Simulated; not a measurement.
## Predicting a coupling of SrMnO3 from a short series in U

One exchange coupling of SrMnO3 was computed for several values of U. Fit a simple law to all rows but one, and predict the row left out.

Program: an electronic-structure code. Level of theory: PBEsol with U = 4 eV on Mn d; plane-wave spin-polarised DFT, collinear, default PAW files, exchange couplings from one run's states. Results are calculated unless marked as measured.

In doubt: warnings of the run leave room for a lower electronic state (in some of the runs), so energies may not be the lowest and differences between runs may mislead.

### Step 1. Set-up

It takes space group P6_3mc (No. 186, hexagonal). The conventional cell has a = 5.452 Å, b = 5.452 Å, c = 9.093 Å, α = 90.00°, β = 90.00°, γ = 120.00°. Sr has 12 O at 2.73 to 2.77 Å nearest. Nearest to Sr lie 12 O at 2.73 to 2.85 Å. Nearest to Mn lie 6 O at 1.88 to 1.90 Å. Mn has 6 O at 1.88 to 1.90 Å nearest. Nearest to O lie 2 Mn at 1.88 Å and 4 Sr at 2.73 to 2.77 Å. O has 2 Mn at 1.90 Å and 4 Sr at 2.73 to 2.85 Å nearest. Farther neighbours and most contacts between anions are not listed.

### Step 2. The reference run

Contents of input.yaml:

```yaml
crystal:
  lattice:
    - [5.4523282808, 0.0, 0.0]
    - [-2.7261641404, 4.721854801, 0.0]
    - [0.0, 0.0, 9.09318312]
  atoms:
    - { symbol: Sr, position: [0.66666667, 0.33333333, 0.74860604] }
    - { symbol: Sr, position: [0.33333333, 0.66666667, 0.24860604] }
    - { symbol: Sr, position: [0.0, 0.0, 0.99783367] }
    - { symbol: Sr, position: [0.0, 0.0, 0.49783367] }
    - { symbol: Mn, position: [0.66666667, 0.33333333, 0.38570961], spin: 2.6 }
    - { symbol: Mn, position: [0.33333333, 0.66666667, 0.61207563], spin: -2.6 }
    - { symbol: Mn, position: [0.33333333, 0.66666667, 0.88570961], spin: -2.6 }
    - { symbol: Mn, position: [0.66666667, 0.33333333, 0.11207563], spin: 2.6 }
    - { symbol: O, position: [0.49998326, 0.99996653, 0.99898311] }
    - { symbol: O, position: [3.347e-05, 0.50001674, 0.99898311] }
    - { symbol: O, position: [0.49998326, 0.50001674, 0.99898311] }
    - { symbol: O, position: [0.50001674, 3.347e-05, 0.49898311] }
    - { symbol: O, position: [0.99996653, 0.49998326, 0.49898311] }
    - { symbol: O, position: [0.50001674, 0.49998326, 0.49898311] }
    - { symbol: O, position: [0.36219109, 0.18109554, 0.24894678] }
    - { symbol: O, position: [0.81890446, 0.18109554, 0.24894678] }
    - { symbol: O, position: [0.81890446, 0.63780891, 0.24894678] }
    - { symbol: O, position: [0.63780891, 0.81890446, 0.74894678] }
    - { symbol: O, position: [0.18109554, 0.81890446, 0.74894678] }
    - { symbol: O, position: [0.18109554, 0.36219109, 0.74894678] }
magnetization:
  spin_polarized: true
kpoints:
  mp_grid: { grid: [6, 6, 4] }
  band_path:
    path:
      - [0.0, 0.0, 0.0]
      - [0.5, 0.0, 0.0]
      - [0.5, 0.5, 0.0]
      - [0.0, 0.0, 0.0]
      - [0.0, 0.0, 0.5]
      - [0.5, 0.5, 0.5]
      - [0.0, 0.5, 0.0]
    npoints: 11
hamiltonian:
  xc: pbesol
  hubbard:
    sites: [{ species: Mn, l: d, u_eff: 4.0, starting_ns: occupation_matrices }]
    projectors: ortho-atomic
scf:
  occupations: { method: fermi_dirac, width: 0.1 }
  lower_state_search: "off"
output:
  write_bands: true
  eigenstates:
    nscf_kmesh: { grid: [6, 6, 4] }
    top_band: c172
    exchange_couplings: { magnetic: [{ species: Mn }] }
checkpoint:
  read: ground.run
```

Command:

```bash
> dft run input.yaml --threads 32 --pin off --max-ram 92160MiB --backend cuda --events-out ev --progress --plain --runs-dir out --max-vram 78GiB
```

Numbers of over 12 decimals in the logs are rounded to 6 here.

The program printed:

```text
Warning: checkpoint.read: this deck types DFT+U occupations (hamiltonian.hubbard.sites[].starting_ns) that are not shown to be those of the saved run. The run lays them and its moments on the saved charge alone, without the saved matrices and orbitals. Where it can, it adopts starting moments for atoms that the deck gives none. It can end on another state than the saved one. A deck that types no starting_ns takes the saved state as far as its other differences allow
[...]
k-point 23 ↓: bands = ["-71.3199", "-71.2943", "-68.0054", "-67.9775", "-40.2778", "-40.1234", "-40.1234", "-40.0964", "-40.0964", "-40.0715", "-37.0960", "-36.8749", "-36.8749", "-36.8658", "-36.8420", "-36.8420", "-22.9800", "-22.9799", "-22.4616", "-22.4554", "-8.2122", "-8.1993", "-7.3472", "-7.3448", "-7.2408", "-7.2143", "-6.9854", "-6.9505", "-6.7477", "-6.7444", "-6.7014", "-6.6846", "-4.9427", "-4.9401", " [...]
Occupation matrices written to <dir>
[key lines of the parts left out:]
SCF converged after 15 iterations
```

It took 29 s on 1 × NVIDIA GB200 with 32 threads of Arm Neoverse V2, shared host; peak memory 5.1 GiB.

The state is antiferromagnetic, the couplings are taken by the formula for constrained moments, and E = −Σ J_ij e_i·e_j over ordered pairs of unit vectors. The series follows the Mn–Mn pairs at 3.76 Å that are the strongest in this run. The other runs read the same saved state with another U_eff and converge it again.

### Step 3. The series

| U (eV) | J (meV) | mean-field temperature (K) | largest moment (μB) | cheapest rotation on the mesh | gap |
| --- | --- | --- | --- | --- | --- |
| 0 | -23.05 | 614 | 2.24 | negative | open |
| 2.4 | ? | ? | ? | ? | ? |
| 4 | -10.75 | 234 | 2.58 | negative | open |
| 5.6 | -7.044 | 182 | 2.73 | not negative | open |

The cheapest rotation is the lowest energy of a small turn of the moments; a negative one marks a state that is not the lowest by its couplings. Wanted: J at U = 2.4 eV.

### Step 4. The fit

As a first guess: antiferromagnetic exchange by virtual hops, direct or through an anion, goes as t²/(U + Δ) in its simplest form, with a hopping t and an offset Δ that U does not change. Then 1/|J| is a straight line in U: 1/|J| = a + b U.

| x = U | y = 1/\|J\| | x − x̄ | y − ȳ | fit |
| --- | --- | --- | --- | --- |
| 0 | 0.04338 | -3.20 | -0.0494 | 0.03965 |
| 4 | 0.09302 | 0.800 | 2.3e-4 | 0.1061 |
| 5.6 | 0.1420 | 2.4 | 0.0492 | 0.1326 |

With x̄ = 3.200 and ȳ = 0.09279, least squares gives b = Σ(x − x̄)(y − ȳ)/Σ(x − x̄)² = 0.01660 and a = ȳ − b x̄ = 0.03965. At x = 2.4 the line gives y = 0.07951, so J = -12.6 meV.

### Step 5. What came out

| Property | Result |
| --- | --- |
| J predicted by the fit | -12.6 meV |
| J of the withheld run | -14.7 meV |
| mean-field temperature of the withheld run | 351 K |
| largest moment of the withheld run | 2.45 μB |
| its cheapest rotation and gap | negative, open |

The fit predicts -12.6 meV, and the withheld run gave -14.7 meV: a miss of 14 %. The line holds the rows used within 13 % of J, so the simple law is only rough over this range. No offset Δ is read from this fit. A straight line in J itself holds these rows as well or better (within 6 %), so the series does not single out the hopping form. In 3 of the 4 runs the program gave no Tyablikov temperature (state not lowest). Where the cheapest rotation is negative the state is not the lowest by its own couplings, or nearly so, and the mean-field temperature can be that of another order; the fit is made on J alone.

**Limits.** Temperatures are mean-field values for classical spins, which lie above the model's own transition. Against total energies, these couplings put the other orders at 18 meV («antiferro q=(0,1/2,0) +−−+−++−», self-consistent 18), 31 meV («antiferro q=(0,0,1/2) +−+−+−+−», self-consistent 32), 61 meV («ferro ++++», self-consistent 63) and 68 meV («antiferro ++−−», self-consistent 65) a magnetic atom above «antiferro +−−+» (free energies at a smearing of 0.1 eV; pairs out to 9.1 Å, the last 1 Å of which moves the sums by up to 0.33 meV; q in fractions of the reciprocal vectors of the smallest cell). The cell is a computed entry of a database, at its computed volume; whether it is the phase that this substance takes at low temperature was not checked, so the results belong to this structure alone. The program's own search for lower states was off in the run that this rests on.

[Logs and program files are shortened in this print: banners, set-up blocks, solver, clock and traceback lines can be left out without a mark of their own.]

[Logs are printed without paths, hosts, clocks, repeated set-up lines and the standing remarks that a program may print on its own settings, such as how far it seeks lower states.]

[Hosts, paths, dates, database ids (printed as entryN), source tags and the programs' standing remarks are cut or masked in the printed files.]

[Where a cell is said to come from a database of computed structures, the database is the Materials Project.]
